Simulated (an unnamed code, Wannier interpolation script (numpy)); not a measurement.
# BiSb: cost and accuracy of the Hall conductivities, part 2 of 2

Aim: repeat the whole chain for BiSb with tighter settings, and see what each step buys.

unnamed code; PBE, plane waves, spinors with spin–orbit coupling; Wannier interpolation.

So far. Step 7 (Interpolation on dense meshes): The model follows the run's bands within 1.14 eV of the Fermi energy to 21 meV r.m.s. and 103 meV at worst, inside the 50 and 400 meV that were set as limits. Step 7 (Interpolation on dense meshes): On the meshes from coarse to fine the spin Hall component z:xy at 300 K reads 1102, 1106 and 1108 (hbar/e) S/cm. The last step changes it by under 1 %, so at the Fermi energy the sum has settled for this model.

### 8. Self-consistent run, the unnamed code

Level of this step: PBE plane-wave DFT on spinors with spin-orbit coupling, PAW potentials (unnamed code).

The chain is run anew with the self-consistent mesh, the Wannier mesh and the top of the frozen window raised together, so their effects aren't told apart.

input.yaml reads:

```yaml
crystal:
  lattice:
    - [2.226295638, 1.2853523859, 3.97514957]
    - [-2.226295638, 1.2853523859, 3.97514957]
    - [0.0, -2.5707047717, 3.97514957]
  atoms:
    - { symbol: Sb, position: [0.76803116, 0.76803116, 0.76803116] }
    - { symbol: Bi, position: [0.23196749, 0.23196749, 0.23196749] }
kpoints:
  mp_grid: { grid: [7, 7, 7] }
  band_path:
    path:
      - [0.0, 0.0, 0.0]
      - [0.5, 0.5, 0.5]
      - [0.7636311778, 0.2363688222, 0.5]
      - [0.5, -0.2363688222, 0.2363688222]
      - [0.5, 0.0, 0.0]
      - [0.0, 0.0, 0.0]
    npoints: 15
scf:
  occupations: { method: fermi_dirac, width: 0.05 }
  n_extra_bands: 8
  max_iter: 120
hamiltonian:
  xc: pbe
magnetization:
  noncollinear: true
  spin_orbit: true
output:
  write_bands: true
  eigenvalues: true
checkpoint:
  write: ck
```

Started as:

```console
$ dft run input.yaml --threads 4 --pin off --max-ram 9216MiB --backend cpu --events-out ev --progress --plain --runs-dir out
```

Numbers of over 12 decimals in the logs are rounded to 6 here.

Log:

```text
[...]
Crystal: 2 atoms, lattice volume = 68.251 Å³
Basis set: ecut = 420 eV, 1321 PW (Γ)
Bands: 38, of which v1, the nominal top of the filled ones, is band 30 counted from 1 (29 counted from 0)
Symmetry: 6 space group operations + 6 with time reversal
[...]
k-points: 44 of 343 (time reversal used)
Projection manifold: j_resolved (fully-relativistic pseudo-atomic orbitals)
[...]
k-point 0: bands = [... 26 lower, 8.0597, 8.0597, 8.3336, 8.3336, 10.6217, 10.6217, 12.0863, 12.0863, ... 4 higher]
  k-point 1: bands = [... 26 lower, 8.0093, 8.0852, 8.2710, 8.2748, 10.3873, 10.3986, 11.5557, 11.8728, ... 4 higher]
  k-point 2: bands = [... 26 lower, 7.8518, 7.8751, 8.4066, 8.4690, 9.7009, 9.7932, 10.5631, 10.9164, ... 4 higher]
  k-point 43: bands = [... 26 lower, 7.4532, 7.7241, 8.5091, 8.5711, 9.9512, 10.1738, 10.8555, 10.9324, ... 4 higher]
[key lines of the parts left out:]
SCF converged after 8 iterations
Magnetization: |M| = 0.0000 μB,  M = (+0.0000, +0.0000, +0.0000) μB
Free energy (F): -18925.296400 eV
Fermi energy:    9.104231 eV
```

It took 9.9 s on 4 threads of Intel Xeon Platinum 8488C (Sapphire Rapids), shared host; peak memory 0.8 GiB; 37 s of CPU time.

This step gave:

| Item | Value |
| --- | --- |
| Fermi energy | 9.104 eV |

The run, held to time reversal, converged; its Fermi energy lies at 9.10 eV on this program's zero.

Against the run before, the free energy moves by 1.3 meV an atom.

### 9. Overlaps and projections

The Wannier step is made anew for this run.

Trial orbitals: Sb 5s, Sb 5p, Bi 6s and Bi 6p (16 spinor functions). The windows are counted from the Fermi energy of the run before: outer to 10.7 eV above it, frozen to 0.9 eV.

input.yaml, the sections that differ from step 8:

```yaml
kpoints:
  mp_grid: { grid: [7, 7, 7] }
checkpoint:
  read: ck
output:
  wannier:
    kmesh: [5, 5, 5]
    projections:
      - { species: Sb, l: s, shell: 5 }
      - { species: Sb, l: p, shell: 5 }
      - { species: Bi, l: s, shell: 6 }
      - { species: Bi, l: p, shell: 6 }
    seedname: w
    disentanglement:
      window: [-3.53, 19.83]
      frozen_window: [-3.53, 10.03]
      conv_tol: 1.0e-07
      mix: 1.0
    minimise: true
    conv_tol: 1.0e-05
    max_iter: 1500
    write_tb: true
# crystal, scf, hamiltonian, magnetization: as in step 8
```

Log:

```text
[...]
Crystal: 2 atoms, lattice volume = 68.251 Å³
Basis set: ecut = 420 eV, 1321 PW (Γ)
Bands: 38, of which v1, the nominal top of the filled ones, is band 30 counted from 1 (29 counted from 0)
Symmetry: 6 space group operations + 6 with time reversal
[...]
k-points: 44 of 343 (time reversal used)
Projection manifold: j_resolved (fully-relativistic pseudo-atomic orbitals)
[...]
WARN: <dir> 204 periodic images of 204 elements of H(R) lie 4.88e-4 to 1.95e-3 Å beyond their element's nearest image, near the 9.77e-4 Å window within which an element is shared among its images; whether they share it moves the interpolated H(k) by 5.9e-3 eV (Frobenius norm, root mean square over the Brillouin zone); at the model's own mesh points H(k) does not change
[key lines of the parts left out:]
SCF converged after 3 iterations
Magnetization: |M| = 0.0000 μB,  M = (+0.0000, +0.0000, +0.0000) μB
Free energy (F): -18925.296400 eV
Fermi energy:    9.104263 eV
```

Elapsed: 17 s, on 4 threads; peak memory 1 GiB.

Numbers from this step:

```
gauge-invariant spread                         : 26.77 Å²
total spread                                   : 31.83 Å²
line searches of the spread                    : 38
subspace iterations                            : 32
mean miss of frozen states between mesh points : 0.006323 eV
```

The run warns that some states missed the solver's threshold; the test on the path below shows whether that reached the model.

### 10. Berry-phase sums

The script again builds its own model from the overlaps and sums it.

berry.in reads:

```
seed = w
model = projections
fermi_energy = 9.10423
temperature = 300
threads = 4
electrons = 10
meshes = 25 25 25  55 55 55  85 85 85
reduce_mesh = true
outer_window = -3.53 16.77
frozen_window = -3.53 10.48
subspace_iterations = 15
spread_steps = 150
start = atomic
broadening = 0.2
plane = -0.5 -0.5 -0.0  1 0 0  0 1 0
plane_points = 61
node_window = 0.2
node_mesh = 14
bands_file = bands.tsv
path = 0 0 0  0.5 0.5 0.5  0.76363118 0.23636882 0.5  0.5 -0.23636882 0.23636882  0.5 -0 0  0 0 0
check_window = 1.38
```

Started as:

```console
$ python berry.py berry.in
```

Log:

```text
Wannier interpolation of Berry-phase quantities

 bands 50, functions 16, k-points 125 (5 5 5), neighbours 8
 states in the outer window: 18 to 26; frozen: 10 to 14
 subspace: Omega_I = 29.0866 A^2 after 15 iterations; least singular value of the projections 5.00e-01; spread descent 89 steps; share on the trial orbitals 0.9980
 total spread 35.5986 A^2
   n      centre (A)                     spread (A^2)
   1    0.0000    0.0628    9.8270     1.9467
   2    0.0000    0.0628    9.8270     1.9467
   3    0.0000    0.5379    8.7357     1.9164
   4    0.0000    0.5379    8.7357     1.9164
   5    0.0000    0.0627    9.1104     2.7986
   6    0.0000    0.0627    9.1104     2.7986
[...]
sums are averaged over 12 operations of the point group (6 with time reversal)
 Fermi level of the model for 10 electrons at 300 K: 9.1319 eV (+28 meV from the typed one)

 bands on the path within 1.38 eV of the Fermi level: miss against the run's own, r.m.s. 12.9 meV, largest 44 meV (711 levels)
 model ready after 6 s

 anomalous Hall conductivity at the Fermi level (S/cm)
   mesh            T = 0: yz          zx          xy    |  T: yz          zx          xy       seconds   points summed
   25   25   25          0.0         0.0         0.0  |         0.0         0.0         0.0       2.3     15625
   55   55   55          0.0         0.0         0.0  |         0.0         0.0         0.0       2.6     18250
   85   85   85          0.0         0.0         0.0  |         0.0         0.0         0.0       8.3     61125
 mesh 25 25 25: spin Hall z:xy x:yz y:zx    1067.0     663.9     612.1; orbital    -318.9     -53.7     -94.5; Nernst   0.000   0.000   0.000
 mesh 55 55 55: spin Hall z:xy x:yz y:zx    1074.2     639.8     566.5; orbital    -323.3     -47.3    -130.1; Nernst   0.000   0.000   0.000
 mesh 85 85 85: spin Hall z:xy x:yz y:zx    1075.9     662.0     580.2; orbital    -318.7     -64.3    -121.6; Nernst   0.000   0.000   0.000
 largest part removed by the averaging on the shifted mesh 25 25 25 (noise of model and mesh): ahc 60, shc 44, ohc 17

 at the Fermi level, T = 300 K: states below 10.000, density of states 0.146 /eV a cell
[...]
plasma energies xx yy zz (eV):    1.086    1.086    1.086
[...]
spin Hall conductivity ((hbar/e) S/cm); rows current, columns field
   x       -55.2        0.0        0.0
             0.0       55.2      662.0
             0.0     -580.2        0.0
   y         0.0       55.2     -662.0
            55.2        0.0        0.0
           580.2        0.0        0.0
   z         0.0     1075.9        0.0
         -1075.9        0.0        0.0
             0.0        0.0        0.0
 orbital (atom-centred) Hall conductivity ((hbar/e) S/cm); rows current, columns field
   x       -15.7        0.0        0.0
             0.0       15.7      -64.3
             0.0      121.6        0.0
   y         0.0       15.7       64.3
            15.7        0.0        0.0
          -121.6        0.0        0.0
   z         0.0     -318.7        0.0
           318.7        0.0        0.0
             0.0        0.0        0.0
 Berry curvature dipole D_ab:   0.0000  -0.2938   0.0000   0.2938   0.0000   0.0000   0.0000   0.0000   0.0000

[...]
curvature map on 61 x 61 points: largest |Omega| x y z (A^2)       31.4       40.0       12.8

 touching points of neighbouring bands within 0.2 eV: 10 found (1 s; the search isn't exhaustive)
    k (fractional)              lower band  E-EF (eV)  Chern number
  -0.3912  -0.0480  -0.0480       11       0.161 line or unresolved
  -0.0480  -0.3912  -0.0480       11       0.161 line or unresolved
  -0.2179  -0.4096  -0.2178        9      -0.086 line or unresolved
  -0.4096  -0.2179  -0.2178        9      -0.086 line or unresolved
  -0.0609  -0.0609  -0.4132       11       0.099 line or unresolved
  -0.2018  -0.2018  -0.4123        9      -0.112 line or unresolved
   0.0830   0.0830   0.4156       11       0.155 line or unresolved
   0.0000  -0.5000   0.0000       11      -0.034 line or unresolved
  -0.5000   0.0000   0.0000       11      -0.034 line or unresolved
   0.0167   0.0167   0.4857       11      -0.013 line or unresolved

 done after 21 s
```

Elapsed: 22 s, on 4 threads; peak memory 0.24 GiB.

Counting electrons on the dense mesh moves the Fermi energy by +28 meV from the typed one; the mesh and smearing of the self-consistent run and the miss of the model all enter. All sums of the script use the moved value.

The model follows the run's bands within 1.38 eV of the Fermi energy to 13 meV r.m.s. and 44 meV at worst, inside the 50 and 400 meV that were set as limits.

On the meshes from coarse to fine the spin Hall component z:xy at 300 K reads 1067, 1074 and 1076 (hbar/e) S/cm. The last step changes it by under 1 %, so at the Fermi energy the sum has settled for this model.

### 11. The runs together

| run | spin Hall conductivity ((hbar/e) S/cm) | miss along the path near the Fermi energy, r.m.s. (eV) | core-minutes |
| --- | --- | --- | --- |
| 420 eV, SCF 6×6×6, Wannier 4×4×4 | 1108 | 0.0206 | 2.5 |
| 420 eV, SCF 7×7×7, Wannier 5×5×5 | 1076 | 0.0129 | 3.2 |

The runs together, line z:xy. Table of spin Hall conductivity, z:xy by shift of the Fermi energy, zero at the neutral filling; values in (hbar/e) S/cm:

| shift of the Fermi energy (eV) | 420 eV, SCF 6×6×6, Wannier 4×4×4 | 420 eV, SCF 7×7×7, Wannier 5×5×5 |
| --- | --- | --- |
| -1.50 | 408 | 448 |
| -1.35 | 435 | 465 |
| -1.20 | 616 | 624 |
| -1.05 | 906 | 905 |
| -0.95 | 999 | 1024 |
| -0.80 | 1015 | 1023 |
| -0.65 | 869 | 841 |
| -0.50 | 772 | 748 |
| -0.35 | 732 | 713 |
| -0.20 | 796 | 872 |
| -0.05 | 1179 | 1149 |
| 0.00 | 1108 | 1076 |
| 0.05 | 1040 | 1028 |
| 0.20 | 1001 | 988 |
| 0.35 | 809 | 765 |
| 0.50 | 618 | 602 |
| 0.65 | 543 | 538 |
| 0.80 | 379 | 356 |
| 0.95 | 193 | 178 |
| 1.05 | 184 | 285 |
| 1.20 | 245 | 311 |
| 1.35 | 165 | 194 |
| 1.50 | 107 | 109 |

### 12. Results

```yaml
spin_hall_conductivity_z_xy_420_ev_scf_6x6x6_wannier_4x4x4: 1108 (hbar/e) S/cm
spin_hall_conductivity_z_xy_420_ev_scf_7x7x7_wannier_5x5x5: 1076 (hbar/e) S/cm
```

Runs whose values don't stand are left out. From the first to the last of the runs compared the spin Hall conductivity goes from 1108 to 1076 (hbar/e) S/cm, at 1.3 times the cost; the last two runs agree within 3 %. Some of the Wannier steps also ran the program's own minimisation, which adds to their cost and isn't used in the sums. Only the intrinsic part is computed; wherever there are carriers, scattering adds side-jump and skew parts of either sign. The cell comes from a database of computed structures and need not be a phase that has been made.

[Logs and program files are shortened in this print: banners, set-up blocks, solver, clock and traceback lines can be left out without a mark of their own.]

[Logs are printed without paths, hosts, clocks, repeated set-up lines and the standing remarks that a program may print on its own settings, such as how far it seeks lower states.]

[Hosts, paths, dates, database ids (printed as entryN), source tags and the programs' standing remarks are cut or masked in the printed files.]

[Where a cell is said to come from a database of computed structures, the database is the Materials Project.]

[Lattice constants of own cells that a recipe calls measured were typed without a cited source.]
